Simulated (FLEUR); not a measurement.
# CoTe: parallel and opposed starts

Wanted: the moments of CoTe and the energy of each order that was tried.

Calculated with FLEUR MaX-R8.1; PBE with U = 3.5 eV on Co d; all-electron FLAPW, Dirac cores, scalar-relativistic bands.

Most raw output is cut from this account.

The database entry behind the starting cell differs from later determinations by our own check (0.1 to 0.3 % short, probably kX units), so it need not match the best structure at ambient conditions.

## Step 1: The starting structure

The structure is hexagonal, space group P6_3/mmc (No. 194). The conventional cell has a = 3.886 Å, b = 3.886 Å, c = 5.360 Å, α = 90.00°, β = 90.00°, γ = 120.00°. Nearest to Co lie 6 Te at 2.61 Å and 2 Co at 2.68 Å. Nearest to Te lie 6 Co at 2.61 Å. Farther neighbours and most contacts between anions are not listed.

Structure file:

```
Co Te
1.0
     3.88600    0.00000    0.00000
    -1.94300    3.36537    0.00000
     0.00000    0.00000    5.36000
Co Te
2 2
Direct
  0.00000 0.00000 0.00000
  0.00000 0.00000 0.50000
  0.33333 0.66667 0.25000
  0.66667 0.33333 0.75000
```

## Step 2: Order 1, typed as ferro ++

The parallel start is the test of whether parallel moments hold. The U counters the self-interaction that shrinks the moments of a localised shell.

inpgen writes inp.xml from crystal.txt; cutoffs, mixing, functional, smearing and local orbitals are then set in the file. The k list default-1 (kpts.xml, not shown) is a Γ-centred 8×8×4 mesh; where the ranks do not divide the number of points, some are split in two of half the weight.

The input, inp.xml:

```
<?xml version="1.0" encoding="UTF-8" standalone="no"?>
<fleurInput fleurInputVersion="0.39">
   <comment>
      CoTe
   </comment>
   <calculationSetup>
      <cutoffs Kmax="3.6" Gmax="10.8" GmaxXC="10.8" numbands="0"/>
      <scfLoop itmax="120" minDistance="0.0001" maxIterBroyd="15" imix="Anderson" alpha="0.05" precondParam="0.0" spinf="2.0" sdNocoIR="T"/>
      <coreElectrons ctail="T" frcor="F" kcrel="0" coretail_lmax="0"/>
      <xcFunctional name="pbe" relativisticCorrections="F"/>
      <magnetism jspins="2"/>
      <soc l_soc="F" theta="0.0" phi="0.0" spav="F"/>
      <expertModes spex="0" secvar="F"/>
      <geometryOptimization l_f="F" forcealpha="1.0" forcemix="BFGS" epsdisp="0.00001" epsforce="0.00001"/>
      <ldaU l_linMix="F" mixParam="0.05" spinf="1.0"/>
   </calculationSetup>
   <cell>
      <bzIntegration valenceElectrons="66.0" mode="hist" fermiSmearingEnergy="0.00183747">
         <kPointListSelection listName="default-1"/>
         <xi:include xmlns:xi="http://www.w3.org/2001/XInclude" href="kpts.xml"> </xi:include>
      </bzIntegration>
      <xi:include xmlns:xi="http://www.w3.org/2001/XInclude" href="sym.xml"> </xi:include>
      <bulkLattice scale="1.0">
         <bravaisMatrix>
            <row-1>    7.3434757201955998     0.0000000000000000     0.0000000000000000</row-1>
            <row-2>   -3.6717378600977999     6.3596365257516565     0.0000000000000000</row-2>
            <row-3>    0.0000000000000000     0.0000000000000000    10.1289320278560009</row-3>
         </bravaisMatrix>
      </bulkLattice>
   </cell>
   <atomSpecies>
      <species name="Cobalt (Co3.000" element="Co" atomicNumber="27">
         <mtSphere radius="2.41" gridPoints="797" logIncrement="0.015"/>
         <atomicCutoffs lmax="10" lnonsphr="8"/>
         <electronConfig flipSpins="F">
            <coreConfig>(1s1/2) (2s1/2) (2p1/2) (2p3/2)</coreConfig>
            <valenceConfig>(3s1/2) (3p1/2) (3p3/2) (4s1/2) (3d3/2) (3d5/2)</valenceConfig>
            <stateOccupation state="(3d3/2)" spinUp="2.0" spinDown="0.8"/>
            <stateOccupation state="(3d5/2)" spinUp="3.0" spinDown="1.2"/>
         </electronConfig>
         <energyParameters s="4" p="4" d="3" f="4"/>
         <ldaU l="2" U="3.5" J="0.0" l_amf="F"/>
         <lo type="SCLO" l="0" n="3" eDeriv="0"/>
         <lo type="SCLO" l="1" n="3" eDeriv="0"/>
      </species>
      <species name="Tellurium (Te)" element="Te" atomicNumber="52">
         <mtSphere radius="2.41" gridPoints="797" logIncrement="0.016"/>
         <atomicCutoffs lmax="10" lnonsphr="8"/>
         <electronConfig flipSpins="F">
            <coreConfig>(1s1/2) (2s1/2) (2p1/2) (2p3/2) (3s1/2) (3p1/2) (3p3/2) (4s1/2) (3d3/2) (3d5/2) (4p1/2) (4p3/2)</coreConfig>
            <valenceConfig>(5s1/2) (4d3/2) (4d5/2) (5p1/2) (5p3/2)</valenceConfig>
            <stateOccupation state="(5p1/2)" spinUp="0.666667" spinDown="0.666667"/>
            <stateOccupation state="(5p3/2)" spinUp="1.333333" spinDown="1.333333"/>
         </electronConfig>
         <energyParameters s="5" p="5" d="5" f="4"/>
         <lo type="SCLO" l="2" n="4" eDeriv="0"/>
      </species>
   </atomSpecies>
   <atomGroups>
      <atomGroup species="Cobalt (Co3.000">
         <relPos label="                   1">.0000000000 .0000000000 .0000000000</relPos>
         <relPos label="                   2">.0000000000 .0000000000 1.000/2.000</relPos>
         <force calculate="T" relaxXYZ="TTT"/>
      </atomGroup>
      <atomGroup species="Tellurium (Te)">
         <relPos label="                   3">1.000/3.000 -1.000/3.000 1.000/4.000</relPos>
         <relPos label="                   4">-1.000/3.000 1.000/3.000 -1.000/4.000</relPos>
         <force calculate="T" relaxXYZ="TTT"/>
      </atomGroup>
   </atomGroups>
   <output dos="F" band="F" slice="F">
      <bandDOS minEnergy="-.5*Htr" maxEnergy="0.5*Htr" sigma="0.015" storeEVData="T"/>
      <plotting iplot="0" polar="F">
         <plot TwoD="T" vec1="  1.0  0.0  0.0" vec2="  0.0  1.0  0.0" vec3="  0.0  0.0  1.0" zero="  0.0  0.0  0.0" file="plot"/>
      </plotting>
      <moessbauerParams electricFieldGradient="F" isomerShift="F" coreHyperfine="F" valenceHyperfine="F"/>
   </output>
</fleurInput>
```

The input, crystal.txt:

```
CoTe
&input film=F cartesian=F /
3.88600000000  0.00000000000  0.00000000000
-1.94300000000  3.36537471910  0.00000000000
0.00000000000  0.00000000000  5.36000000000
1.8897261246
1.0 1.0 1.0

4
27 0.00000000000  0.00000000000  0.00000000000 : 3.000
27 0.00000000000  0.00000000000  0.50000000000 : 3.000
52 0.33333333333  0.66666666667  0.25000000000
52 0.66666666667  0.33333333333  0.75000000000

&kpt div1=8 div2=8 div3=4 gamma=T /
```

Started as:

```
$ OMP_NUM_THREADS=1 inpgen -f crystal.txt > inpgen.log  # inp.xml is then edited as shown
$ OMP_NUM_THREADS=1 mpirun -n 8 fleur_MPI > fleur.log
```

It took 38 s on 8 MPI ranks of Arm Neoverse V2, shared host; peak memory 0.46 GiB; 5 min of CPU time.

Spin moment in the muffin-tin sphere by atom:

```csv
atom,spin moment in the muffin-tin sphere (μB)
Co1,1.42
Co2,1.42
Te3,-0.15
Te4,-0.15
```

Read from the output:

```
free energy                                                       : -445738.5691 eV
program's band gap on this mesh (in a metal only a level spacing) : 0.03223 eV
magnetization                                                     : 2.384 μB
final state                                                       : ferromagnetic, with opposed induced moments
```

After 40 cycles the largest moment stands at 1.42 μB.

## Step 3: Start 2: antiferro q=(0,1/2,0) +--+

An opposed order shows whether neighbours prefer unlike signs.

This order needs a doubled cell of 8 atoms. The mesh is halved along the doubled vector, so that both cells sample the same points. The k list default-1 (kpts.xml, not shown) is a Γ-centred 8×4×4 mesh.

inp.xml: that of step 2 with these lines changed.

```diff
@@ -17,3 +17,3 @@
    <cell>
-      <bzIntegration valenceElectrons="66.0" mode="hist" fermiSmearingEnergy="0.00183747">
+      <bzIntegration valenceElectrons="132.0" mode="hist" fermiSmearingEnergy="0.00183747">
          <kPointListSelection listName="default-1"/>
@@ -25,3 +25,3 @@
             <row-1>    7.3434757201955998     0.0000000000000000     0.0000000000000000</row-1>
-            <row-2>   -3.6717378600977999     6.3596365257516565     0.0000000000000000</row-2>
+            <row-2>   -7.3434757201955998    12.7192730515033130     0.0000000000000000</row-2>
             <row-3>    0.0000000000000000     0.0000000000000000    10.1289320278560009</row-3>
@@ -39,2 +39,16 @@
             <stateOccupation state="(3d5/2)" spinUp="3.0" spinDown="1.2"/>
+         </electronConfig>
+         <energyParameters s="4" p="4" d="3" f="4"/>
+         <ldaU l="2" U="3.5" J="0.0" l_amf="F"/>
+         <lo type="SCLO" l="0" n="3" eDeriv="0"/>
+         <lo type="SCLO" l="1" n="3" eDeriv="0"/>
+      </species>
+      <species name="Cobalt (Co-3.000" element="Co" atomicNumber="27">
+         <mtSphere radius="2.41" gridPoints="797" logIncrement="0.015"/>
+         <atomicCutoffs lmax="10" lnonsphr="8"/>
+         <electronConfig flipSpins="F">
+            <coreConfig>(1s1/2) (2s1/2) (2p1/2) (2p3/2)</coreConfig>
+            <valenceConfig>(3s1/2) (3p1/2) (3p3/2) (4s1/2) (3d3/2) (3d5/2)</valenceConfig>
+            <stateOccupation state="(3d3/2)" spinUp="0.8" spinDown="2.0"/>
+            <stateOccupation state="(3d5/2)" spinUp="1.2" spinDown="3.0"/>
          </electronConfig>
@@ -61,3 +75,8 @@
          <relPos label="                   1">.0000000000 .0000000000 .0000000000</relPos>
-         <relPos label="                   2">.0000000000 .0000000000 1.000/2.000</relPos>
+         <relPos label="                   4">.0000000000 1.000/2.000 1.000/2.000</relPos>
+         <force calculate="T" relaxXYZ="TTT"/>
+      </atomGroup>
+      <atomGroup species="Cobalt (Co-3.000">
+         <relPos label="                   2">.0000000000 1.000/2.000 .0000000000</relPos>
+         <relPos label="                   3">.0000000000 .0000000000 1.000/2.000</relPos>
          <force calculate="T" relaxXYZ="TTT"/>
@@ -65,4 +84,6 @@
       <atomGroup species="Tellurium (Te)">
-         <relPos label="                   3">1.000/3.000 -1.000/3.000 1.000/4.000</relPos>
-         <relPos label="                   4">-1.000/3.000 1.000/3.000 -1.000/4.000</relPos>
+         <relPos label="                   5">1.000/3.000 1.000/3.000 1.000/4.000</relPos>
+         <relPos label="                   6">1.000/3.000 -1.000/6.000 1.000/4.000</relPos>
+         <relPos label="                   7">-1.000/3.000 1.000/6.000 -1.000/4.000</relPos>
+         <relPos label="                   8">-1.000/3.000 -1.000/3.000 -1.000/4.000</relPos>
          <force calculate="T" relaxXYZ="TTT"/>
```

The input, crystal.txt:

```
CoTe
&input film=F cartesian=F /
3.88600000000  0.00000000000  0.00000000000
-3.88600000000  6.73074943820  0.00000000000
0.00000000000  0.00000000000  5.36000000000
1.8897261246
1.0 1.0 1.0

8
27 0.00000000000  0.00000000000  0.00000000000 : 3.000
27 0.00000000000  0.50000000000  0.00000000000 : -3.000
27 0.00000000000  0.00000000000  0.50000000000 : -3.000
27 0.00000000000  0.50000000000  0.50000000000 : 3.000
52 0.33333333338  0.33333333338  0.25000000000
52 0.33333333338  0.83333333338  0.25000000000
52 0.66666666662  0.16666666662  0.75000000000
52 0.66666666662  0.66666666662  0.75000000000

&kpt div1=8 div2=4 div3=4 gamma=T /
```

The job ended after 5.2 min (8 MPI ranks; peak memory 1.2 GiB).

Spin moment in the muffin-tin sphere by atom:

```csv
atom,spin moment in the muffin-tin sphere (μB)
Co1,1.49
Co2,-1.49
Co3,-1.49
Co4,1.49
Te5,0.00
Te6,0.00
Te7,0.00
Te8,0.00
```

Read from the output:

```yaml
free_energy: -891477.0629 eV
program_s_band_gap_on_this_mesh_in_a_metal_only_a_level_spacing: 6.00e-10 eV
magnetization: 0 μB
final_state: antiferromagnetic
```

It lies 18.8 meV a seeded atom over the first start, and its largest moment is 1.49 μB against 1.42 μB.

## Step 4: Start 3: antiferro +-

Another pattern of signs weighs the neighbour shells otherwise.

The k list default-1 (kpts.xml, not shown) is a Γ-centred 8×8×4 mesh.

inp.xml: that of step 3 with these lines changed.

```diff
@@ -17,3 +17,3 @@
    <cell>
-      <bzIntegration valenceElectrons="132.0" mode="hist" fermiSmearingEnergy="0.00183747">
+      <bzIntegration valenceElectrons="66.0" mode="hist" fermiSmearingEnergy="0.00183747">
          <kPointListSelection listName="default-1"/>
@@ -25,3 +25,3 @@
             <row-1>    7.3434757201955998     0.0000000000000000     0.0000000000000000</row-1>
-            <row-2>   -7.3434757201955998    12.7192730515033130     0.0000000000000000</row-2>
+            <row-2>   -3.6717378600977999     6.3596365257516565     0.0000000000000000</row-2>
             <row-3>    0.0000000000000000     0.0000000000000000    10.1289320278560009</row-3>
@@ -75,3 +75,2 @@
          <relPos label="                   1">.0000000000 .0000000000 .0000000000</relPos>
-         <relPos label="                   4">.0000000000 1.000/2.000 1.000/2.000</relPos>
          <force calculate="T" relaxXYZ="TTT"/>
@@ -79,4 +78,3 @@
       <atomGroup species="Cobalt (Co-3.000">
-         <relPos label="                   2">.0000000000 1.000/2.000 .0000000000</relPos>
-         <relPos label="                   3">.0000000000 .0000000000 1.000/2.000</relPos>
+         <relPos label="                   2">.0000000000 .0000000000 1.000/2.000</relPos>
          <force calculate="T" relaxXYZ="TTT"/>
@@ -84,6 +82,4 @@
       <atomGroup species="Tellurium (Te)">
-         <relPos label="                   5">1.000/3.000 1.000/3.000 1.000/4.000</relPos>
-         <relPos label="                   6">1.000/3.000 -1.000/6.000 1.000/4.000</relPos>
-         <relPos label="                   7">-1.000/3.000 1.000/6.000 -1.000/4.000</relPos>
-         <relPos label="                   8">-1.000/3.000 -1.000/3.000 -1.000/4.000</relPos>
+         <relPos label="                   3">1.000/3.000 -1.000/3.000 1.000/4.000</relPos>
+         <relPos label="                   4">-1.000/3.000 1.000/3.000 -1.000/4.000</relPos>
          <force calculate="T" relaxXYZ="TTT"/>
```

The input, crystal.txt:

```
CoTe
&input film=F cartesian=F /
3.88600000000  0.00000000000  0.00000000000
-1.94300000000  3.36537471910  0.00000000000
0.00000000000  0.00000000000  5.36000000000
1.8897261246
1.0 1.0 1.0

4
27 0.00000000000  0.00000000000  0.00000000000 : 3.000
27 0.00000000000  0.00000000000  0.50000000000 : -3.000
52 0.33333333333  0.66666666667  0.25000000000
52 0.66666666667  0.33333333333  0.75000000000

&kpt div1=8 div2=8 div3=4 gamma=T /
```

Run time: 50 s. Hardware: 8 MPI ranks; peak memory 0.58 GiB; 6.7 min of CPU time.

Spin moment in the muffin-tin sphere by atom:

```csv
atom,spin moment in the muffin-tin sphere (μB)
Co1,1.38
Co2,-1.38
Te3,0.00
Te4,0.00
```

This step gave:

| Item | Value |
| --- | --- |
| free energy | -445738.1561 eV |
| program's band gap on this mesh (in a metal only a level spacing) | 0.01301 eV |
| magnetization | 0 μB |
| final state | antiferromagnetic |

It lies 206 meV a seeded atom over the first start, and its largest moment is 1.38 μB against 1.42 μB.

## Step 5: Start 4: antiferro q=(0,1/2,0) +-+-

Reversing part of the moments tests the sign of the couplings between them.

The cell is doubled to 8 atoms to hold this order. The mesh is halved along the doubled vector, so that both cells sample the same points. The k list default-1 (kpts.xml, not shown) is a Γ-centred 8×4×4 mesh.

inp.xml: that of step 4 with these lines changed.

```diff
@@ -17,3 +17,3 @@
    <cell>
-      <bzIntegration valenceElectrons="66.0" mode="hist" fermiSmearingEnergy="0.00183747">
+      <bzIntegration valenceElectrons="132.0" mode="hist" fermiSmearingEnergy="0.00183747">
          <kPointListSelection listName="default-1"/>
@@ -25,3 +25,3 @@
             <row-1>    7.3434757201955998     0.0000000000000000     0.0000000000000000</row-1>
-            <row-2>   -3.6717378600977999     6.3596365257516565     0.0000000000000000</row-2>
+            <row-2>   -7.3434757201955998    12.7192730515033130     0.0000000000000000</row-2>
             <row-3>    0.0000000000000000     0.0000000000000000    10.1289320278560009</row-3>
@@ -75,2 +75,3 @@
          <relPos label="                   1">.0000000000 .0000000000 .0000000000</relPos>
+         <relPos label="                   3">.0000000000 .0000000000 1.000/2.000</relPos>
          <force calculate="T" relaxXYZ="TTT"/>
@@ -78,3 +79,4 @@
       <atomGroup species="Cobalt (Co-3.000">
-         <relPos label="                   2">.0000000000 .0000000000 1.000/2.000</relPos>
+         <relPos label="                   2">.0000000000 1.000/2.000 .0000000000</relPos>
+         <relPos label="                   4">.0000000000 1.000/2.000 1.000/2.000</relPos>
          <force calculate="T" relaxXYZ="TTT"/>
@@ -82,4 +84,9 @@
       <atomGroup species="Tellurium (Te)">
-         <relPos label="                   3">1.000/3.000 -1.000/3.000 1.000/4.000</relPos>
-         <relPos label="                   4">-1.000/3.000 1.000/3.000 -1.000/4.000</relPos>
+         <relPos label="                   5">1.000/3.000 1.000/3.000 1.000/4.000</relPos>
+         <relPos label="                   8">-1.000/3.000 -1.000/3.000 -1.000/4.000</relPos>
+         <force calculate="T" relaxXYZ="TTT"/>
+      </atomGroup>
+      <atomGroup species="Tellurium (Te)">
+         <relPos label="                   6">1.000/3.000 -1.000/6.000 1.000/4.000</relPos>
+         <relPos label="                   7">-1.000/3.000 1.000/6.000 -1.000/4.000</relPos>
          <force calculate="T" relaxXYZ="TTT"/>
```

The input, crystal.txt:

```
CoTe
&input film=F cartesian=F /
3.88600000000  0.00000000000  0.00000000000
-3.88600000000  6.73074943820  0.00000000000
0.00000000000  0.00000000000  5.36000000000
1.8897261246
1.0 1.0 1.0

8
27 0.00000000000  0.00000000000  0.00000000000 : 3.000
27 0.00000000000  0.50000000000  0.00000000000 : -3.000
27 0.00000000000  0.00000000000  0.50000000000 : 3.000
27 0.00000000000  0.50000000000  0.50000000000 : -3.000
52 0.33333333340  0.33333333340  0.25000000000
52 0.33333333335  0.83333333335  0.25000000000
52 0.66666666665  0.16666666665  0.75000000000
52 0.66666666660  0.66666666660  0.75000000000

&kpt div1=8 div2=4 div3=4 gamma=T /
```

The job ended after 9.1 min (8 MPI ranks; peak memory 1.2 GiB).

This step gave:

```
free energy                                                       : -891476.6056 eV
program's band gap on this mesh (in a metal only a level spacing) : 5.70e-8 eV
magnetization                                                     : 0 μB
final state                                                       : antiferromagnetic
largest moment                                                    : 1.512 μB
```

It lies 133 meV a seeded atom over the first start, and its largest moment is 1.51 μB against 1.42 μB.

[end of part 1 of 2]

[Logs and program files are shortened in this print: banners, set-up blocks, solver, clock and traceback lines can be left out without a mark of their own.]

[Logs are printed without paths, hosts, clocks, repeated set-up lines and the standing remarks that a program may print on its own settings, such as how far it seeks lower states.]

[Hosts, paths, dates, database ids (printed as entryN), source tags and the programs' standing remarks are cut or masked in the printed files.]

[Where a cell is said to come from a database of computed structures, the database is the Materials Project.]
